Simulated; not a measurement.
# BP (F-43m): H_i (bond centre, by P), q = −1, part 2 of 2

Wanted: the geometry of H_i (bond centre, by P) at charge −1 in BP (F-43m), and the states that it brings. We take a cell of 54 host atoms with 1 H put in.

Plane-wave PAW DFT, PBE; relaxation and single points of a defect supercell at fixed charge in a uniform background.

So far. Step 2 (Geometry, PBE): Among the bonds that opened: P10–B35 1.97 to 2.92 Å.

**3. Levels and charges at this geometry**

Level of this step: plane-wave PAW DFT, PBE; single point of a charged defect supercell on the structure relaxed with PBE; PAW set soft_1.

Defect states can disperse in a cell of this size, so the energy is taken again at a 2×2×2 shifted mesh, on the relaxed structure. This run also reports how far each state near the gap is spread.

The sampling is now a 2×2×2 shifted mesh.

Contents of qm1.point/input.yaml:

```yaml
crystal:
  checkpoint: "../qm1.relax_smeared.run"
  host: checkpoint
total_charge: -1
basis:
  ecutwfc: 420
  xc_grid: 2
hamiltonian:
  xc: pbe
  pseudopotentials: { kind: paw, paw: { folder: soft_1 } }
kpoints:
  mp_grid: { grid: [2, 2, 2], shift: [0.5, 0.5, 0.5] }
scf:
  occupations: { method: fermi_dirac, width: 0.01 }
  max_iter: 60
output:
  forces: true
  eigenvalues: true
  charged_corrections:
    epsilon: 9.31
    static_epsilon: 9.42
    defect_position: [0.291667, 0.625, 0.625]
  eigenstates: { localisation: true }
  populations: true
  band_densities: [{ bands: [v1, v1] }, { bands: [c1, c1] }]
  write_density: true
  write_potential: true
  volumetric_format: npy
  elf: true
checkpoint:
  read: "../qm1.relax_smeared.run"
  write: "../qm1.point.run"
  compress: false
  write_wavefunctions: false
  write_every: 100000
```

Launch:

```
$ dft run input.yaml --threads 4 --pin off --max-ram 7536MiB --backend cpu --events-out ev --progress --plain --runs-dir out
```

Numbers of over 12 decimals in the logs are rounded to 6 here.

Log:

```text
[...]
crystal.checkpoint: the structure is that of <dir>, a `relax` run, at its step 9: its result, under pbe at a charge of -1 e; 55 atoms read, 0 with a starting moment; crystal.structure_sha256 for this input is
[...]
Crystal: 55 atoms, lattice volume = 635.029 Å³
Basis set: ecut = 420 eV, 12339 PW (Γ), exchange–correlation on 144×144×144 points (8 copies of the dense FFT grid, shifted against one another)
Bands: 164, of which v1, the nominal top of the filled ones, is band 109 counted from 1 (108 counted from 0)
Symmetry: 1 space group operations
[...]
k-points: 4 of 8 (time reversal used)
[...]
iter 1 solved again at ethr=2.00e-4 eV; its pass at ethr=3.10e-3 eV (dr2=4.37e-1 eV) is discarded
[...]
SCF iter   7: F=-24639.000998 eV  HF=-24639.000998 eV  |F-HF|=7.73e-8  |Δ(HF+E_count)|=   1.32e-6  Δρ=3.08e-6  dr2=7.54e-8  ethr=4.59e-11  ⟨swp⟩=15.5  Hψ=5459  notcnv=0
SCF 1 converged in 7 iterations: F = -24639.000998 eV  dr2 = 7.54e-8
[...]
SCF converged after 7 iterations
Free energy (F): -24639.000998 eV
[...]
Internal energy: -24639.000998 eV  (E = F + TS)
E sigma→0 (E₀):  -24639.000998 eV
Fermi energy:    10.481933 eV
[...]
--- Forces (eV/Å), atoms counted from 1 ---
  atom   1  B     -0.02864740     0.03120864     0.03086597
  atom   2  P      0.07008531     0.00951397     0.00943901
  [... 7 atoms left out ...]
  atom  10  P      0.03246576     0.03285818     0.03296308
  [... 1 atom left out ...]
  atom  12  P     -0.07300603    -0.07282976    -0.36948628
  [... 3 atoms left out ...]
  atom  16  P     -0.07273146    -0.36914200    -0.07262256
  atom  17  B      0.44696790     0.12033963     0.12089350
  [... 8 atoms left out ...]
  atom  26  P      0.07109228    -0.19691132    -0.08044654
  [... 1 atom left out ...]
  atom  28  P     -0.36884611    -0.07263218    -0.07268961
  atom  29  B      0.12030913     0.44718366     0.12077365
  [... 3 atoms left out ...]
  atom  33  B      0.12106263     0.12094351     0.44826691
  [... 1 atom left out ...]
  atom  35  B     -0.18043998    -0.18069595    -0.17962492
  [... 19 atoms left out ...]
  atom  55  H      0.04314761     0.04372603     0.04433980
  max |Σ_I F_I| component: 2.42e-5 eV/Å
--- Charged-cell corrections in eV (Makov–Payne, q = -1.000 e, ε = 9.310 of the electrons, 9.420 with the ions) ---
[...]
E_corr1          = +0.259865  (monopole, q²α_M/2εL)
  F Makov-Payne    = n/a  (the rows are of the electrons' constant alone; dft place-levels tells what screens the charge)
[...]
--- Band table (eV) ---
[...]
[... further k-points left out ...]
--- Löwdin populations: 55 sites ---
  site symbol       q [e]
     0      B      3.6431
     1      P      4.3241
  [... 7 atoms left out ...]
     9      P      4.4875
  [... 1 atom left out ...]
    11      P      4.2878
  [... 3 atoms left out ...]
    15      P      4.2879
    16      B      3.6698
  [... 8 atoms left out ...]
    25      P      4.3199
  [... 1 atom left out ...]
    27      P      4.2879
    28      B      3.6698
  [... 3 atoms left out ...]
    32      B      3.6698
  [... 1 atom left out ...]
    34      B      3.6736
  [... 19 atoms left out ...]
    54      H      0.9503
  spilling = 0.008467 (of n_electrons = 218.000000)
--- Band densities, each state counted as filled ---
  window                                       electrons  max residual (eV)  cut levels
  bands: [v1, v1]                               2.000000             3.3e-9           0
  bands: [c1, c1]                               2.000000             9.6e-5           1
```

It took 31 s on 4 threads of Arm Neoverse V2, shared host; peak memory 2.1 GiB.

Under PBE at a 2×2×2 shifted mesh the largest force component on this structure is 0.45 eV/Å, so it isn't at rest in these settings.

From eigenstates.tsv, first k-point; energies on the run's zero. The participation number counts the atoms that a state is spread over, of 55; bands count from 0.

```csv
spin,band,energy (eV),occupation,participation,largest share on,share
both,103,8.022,2.00,49.3,B53,0.04
both,104,8.022,2.00,49.3,B31,0.03
both,105,8.134,2.00,54.6,H55,0.02
both,106,8.908,2.00,53.0,B53,0.03
both,107,8.908,2.00,53.0,B31,0.03
both,108,9.924,2.00,12.7,P10,0.24
both,109,10.777,0.00,54.0,P38,0.02
both,110,10.777,0.00,54.0,P38,0.02
both,111,10.851,0.00,50.1,B35,0.04
both,112,11.115,0.00,50.7,P2,0.03
both,113,11.115,0.00,50.7,P40,0.03
```

Under PBE at the first k-point of a 2×2×2 shifted mesh, the highest filled state is spread over 13 of 55 atoms, and the lowest empty one, 0.85 eV above it, is spread over 54 of 55 atoms.

Löwdin populations of the atoms near the centre, and their excess over far atoms of the same element, which can also hold differences between inequivalent host sites (the log counts sites from 0):

```csv
atom,distance from the centre (Å),electrons,excess
H55,0.07,0.950,-
B35,1.27,3.674,0.025
P10,1.64,4.488,0.175
P28,2.51,4.288,-0.025
P16,2.52,4.288,-0.025
P12,2.52,4.288,-0.025
B33,2.55,3.670,0.021
B29,2.55,3.670,0.021
```

Smooth density of the highest filled band in the ac plane at fractional y = 0.625, through the centre, with atoms of P and B and H within 0.45 Å of it.

Ten steps, logarithmic in the rise over the least value, from '_' (0.00 Å⁻³) to '@' (0.11 Å⁻³), each cell a mean:
```
----::..__::--------::........______..::::..______..::
..::::....__..::--::::..__..__________..........::..__
____......::..::------::::::::..________....::--==--::
..______..--------==----------::__............::--==--
..______..--====----====----::::__..::::..__......::::
::::::..__::++**++--======----::__..====--....::::....
--======--..++%%%%##========--::::::++**++::..======--
++++******====%%@@@@%%==--==--------++####++::==******
++==++##%%%%**##@@@@@@**------------==**##**====**##**
--::--++##@@%%##**####**++--::..::====++****++==++**++
::==****++%%@@%%**========----....--==--======----====
..++##%%%%**##%%%%++::....::::..__::--::::::..::--==::
..==**%%%%##++**##**==..____......__........__..--==--
::::==**####++==****==::______..::..........____::----
----::==++++--::==++==::..____..::--::........__..::--
------..::::::==++++--::..::..__..----::............::
::----------==******==..::----..__::::::..__........::
..::----====++**##**++::..--==--__........____........
..__..::------++****++::..::==--..__....________......
..______..::======----::....::::..__....__________....
....____..::++****==::..__................__________..
..........::==**####++::..........::::::....________..
::......::--==++####**==::..__....::----::..........::
--::....::--======++++==--::..____..::----::......::::
```
Columns run along a (9.6 Å), rows up along c (9.6 Å). Atoms in or near the plane, at fractional coordinates: P at (0.25, 0.25), P at (0.25, 0.92), B at (0.00, 0.00), B at (0.00, 0.33), B at (0.99, 0.67), P at (0.58, 0.25), P at (0.59, 0.59), P at (0.58, 0.92), B at (0.33, 0.00), B at (0.33, 0.33), B at (0.34, 0.68), P at (0.92, 0.25), P at (0.91, 0.58), P at (0.92, 0.92) and more.

Smooth density of the lowest empty band in the ac plane at fractional y = 0.625, through the centre, with atoms of P and B and H within 0.45 Å of it.

Ten steps, logarithmic in the rise over the least value, from '_' (0.08 × 1e-2 Å⁻³) to '@' (3.68 × 1e-2 Å⁻³), each cell a mean:
```
======--::--==++++++==--::..::----====----......::----
--::::::--====++++++==--::::------------------::::--==
--____::==++++==++++==::::------::::....::--====----==
--..__..==++++--==++==--::::----::........::--========
--::__..::====----****++==::::::::......::::::::::--==
==--..____::==++++**####++==::::------::--------::::--
++==--::..__--**########**++==--======------==========
========++==::++%%@@##****++++++++++====--::==++**++++
------++##%%**==**%%%%++--==++++++++==++==----==****++
------==##@@@@##====**++==--====++++======++++====++==
::--++++**%%@@@@##--::====++++++====--::==++++++--::--
::--++******%%@@%%++__..--==++++--::::::--==++++--__::
::--==**##**++****++::__..::----::::------------::__::
====--==++++==--====--..________::==++++==----..__::==
**++==----==------====--::..____--==****++==--::..--++
++**++--::::------==++==------::--==++++++====--::--==
======::..::==++++++==----======------====----------==
--::..____..--++****++--::--==------::::::::----------
::..__..--======**++++--::--==--..::::::::==++++==----
--::::--==++++==--====------====::..::::--==++**++----
====------++++++----------::----::..::----========::--
++++==------==++==------::::::::--::--------------::==
****++==::::--==++==----::....::------==------::::::==
++**++==::::--========--::....::--==------::::::::::--
```
Columns run along a (9.6 Å), rows up along c (9.6 Å). Atoms in or near the plane, at fractional coordinates: P at (0.25, 0.25), P at (0.25, 0.92), B at (0.00, 0.00), B at (0.00, 0.33), B at (0.99, 0.67), P at (0.58, 0.25), P at (0.59, 0.59), P at (0.58, 0.92), B at (0.33, 0.00), B at (0.33, 0.33), B at (0.34, 0.68), P at (0.92, 0.25), P at (0.91, 0.58), P at (0.92, 0.92) and more.

ELF in the ac plane at fractional y = 0.625, through the centre, with atoms of P and B and H within 0.45 Å of it. It is the smooth field of the valence electrons, not physical close to the nuclei.

Ten even steps from '0' (0.04) to '9' (0.99), each cell a mean:
```
648996699648986799648986699
867894158867884169866894169
754675115754675126754675126
641136778741146777641146777
841003799861014799841014899
862001478764112588862003688
454201566336643564455434664
147632798537876785137866884
458975699967996599648986798
768986679975885158867884268
645764565542475126754675126
522554676310136777641146777
731256898510014799841014899
852124789742012588862002588
455323566555434664455434565
137865674137876885137876785
548985688538986698548986699
867994269867884169867894169
754675126864675126754675126
641146777642246777641146777
841014899741014799841014799
852002588862002588862002588
455434565455434564455434564
137876885137876885137876785
```
Columns run along a (9.6 Å), rows up along c (9.6 Å). Atoms in or near the plane, at fractional coordinates: P at (0.25, 0.25), P at (0.25, 0.92), B at (0.00, 0.00), B at (0.00, 0.33), B at (0.99, 0.67), P at (0.58, 0.25), P at (0.59, 0.59), P at (0.58, 0.92), B at (0.33, 0.00), B at (0.33, 0.33), B at (0.34, 0.68), P at (0.92, 0.25), P at (0.91, 0.58), P at (0.92, 0.92) and more.

From the caveats of place-levels on the PBE run of this state at a 2×2×2 shifted mesh, each cut to its opening words:

- charge −1: it parts from the run at its places by a charge that spreads by about 1.4 Å along one vector (1.4 Å or more is wide), by the spins about the atoms, where the [...]
- charge −1: the host's ions (past the first shell or, of a walk that freed a part, those that it held) aren't shown at rest: they stand up to 0.081 Å off their sites, 6.92 [...]

**4. What came out**

```
charge                                                                 : −1
total moment                                                           : none, the run has no spin polarisation
energy gained in the first finished relaxation of this state as set up : 7.26 eV, from the start as set up
largest displacement from the places given at the start                : 0.66 Å
neighbours of H55                                                      : B 1.20, P 1.71, P 2.47, P 2.47, P 2.47, B 2.60, B 2.60, B 2.60 Å
highest filled state at the first k-point                              : spread over 13 of 55 atoms
lowest empty state at the first k-point                                : 0.85 eV above it, spread over 54 of 55 atoms
```

What this shows: At charge −1 the cell relaxes by 7.26 eV from its start (a figure that depends in part on that start) in its first finished relaxation; after the last one (PBE) atoms stand up to 0.66 Å from the places given at the start; at the first k-point the highest filled state is spread over 13 of 55 atoms and the lowest empty one lies 0.85 eV above it. place-levels (PBE) holds charge −1 at 0 μB (lowest) and 2 μB (0.40 eV over the lowest), and puts (+1/−1) at 0.90 eV above the valence top, with a gap of 1.25 eV. The energy fell by 7.264 eV from the randomly displaced start; against the sites as typed, P10 ends farthest off, by 0.66 Å, once the mean shift is taken out. Against a neutral run at the same places, place-levels reads the difference in charge as wide (1.38 Å where it is widest against the cell, wide from 1.36 Å); the carrier so read can be that of either run. What this leaves open: PBE makes the gap too small and tends to spread out bound carriers; force components of up to 0.45 eV/Å remain in a run at the final settings.

[Logs are printed without paths, hosts, clocks, repeated set-up lines and the standing remarks that a program may print on its own settings, such as how far it seeks lower states.]

[Hosts, paths, dates, database ids (printed as entryN), source tags and the programs' standing remarks are cut or masked in the printed files.]

[A defect's name tells the site on which it was built; relaxed atoms can leave that site.]

[For some hosts the program warned that the k-mesh of the response run may be too coarse for force constants and the static dielectric constant; such warnings are not shown here.]
